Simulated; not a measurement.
**GdP (Fm-3m): from the cell to its phonons**

Symmetry: Fm-3m, No. 225, cubic system. The conventional cell has a = 5.665 Å, b = 5.665 Å, c = 5.665 Å, α = 90.00°, β = 90.00°, γ = 90.00°. Nearest to Gd lie 6 P at 2.83 Å. Nearest to P lie 6 Gd at 2.83 Å. Farther neighbours are not listed.

```
Gd P
1.0
     0.00000    2.83239    2.83239
     2.83239    0.00000    2.83239
     2.83239    2.83239    0.00000
Gd P
1 1
Cartesian
  0.0000 0.0000 0.0000
  2.8324 2.8324 2.8324
```

```yaml
method: DFT PBEsol+U, scalar-relativistic, plane waves, PAW
program: unnamed code
settings_of_one_run: cutoff 420 eV, 12×12×12 k-mesh, 4×4×4 q-mesh, Gaussian occupations, smearing width 0.15 eV, collinear spin, U eff Gd: 6.0 eV, Hubbard terms Gd f U_eff 6 eV, starting moments 7.7 0 μB
cost: 2 runs, 9 min in all on 8 threads of AMD EPYC 7R43, shared host (the runs of this entry)
notes: The run is spin-polarised, with a total moment of 7.00 μB a cell (absolute 7.21). The program’s warnings: filled band counts differ across k points, magnetic order settling ended and stability check not made. The ferromagnetic order comes from parallel starting moments and need not be the ground state. The magnetic start carried on was not the lowest tried: another (antiferromagnetic, q = (0.5, 0.5, 0.5)) ended 1.9 meV/atom lower in single points. With no gap, or one that is small against the smearing, the frequencies hang on the k mesh and the smearing, most of all near Kohn anomalies. Spin-orbit coupling is left out, which can matter for the heavy elements here. These are harmonic frequencies at zero temperature: anharmonic shifts, linewidths and thermal expansion are left out.
space_group_within_0p01_a: Fm-3m
volume_per_atom: 22.7 Å³
electronic_character: no gap on this mesh
highest_optical_mode_at_the_zone_centre_no_lo_to_term: 231 cm⁻¹
lowest_optical_zone_centre_mode: 231 cm⁻¹
lowest_mode_on_the_q_mesh_acoustic_modes_at_gamma_apart: 63.7 cm⁻¹
highest_frequency_on_the_path_or_at_a_solved_wavevector: 307 cm⁻¹
zero_point_energy_per_atom: 34.5 meV
heat_capacity_at_300_k: 23.1 J/(mol atoms K)
vibrational_entropy_at_300_k: 31.7 J/(mol atoms K)
debye_temperature_second_moment: 376 K
imaginary_modes_on_the_4x4x4_q_mesh: none
net_magnetic_moment_of_the_cell_as_run: 7.00 μB
```

The structure is a minimum as far as tested: no mode is imaginary at the 8 irreducible wavevectors of the 4×4×4 mesh, and the softest away from the acoustic zeros lies at 64 cm⁻¹. The optical modes at Γ form one degenerate level at 231 cm⁻¹.

[Logs are printed without paths, hosts, clocks, repeated set-up lines and the standing remarks that a program may print on its own settings, such as how far it seeks lower states.]

[Hosts, paths, dates, database ids (printed as entryN), source tags and the programs' standing remarks are cut or masked in the printed files.]
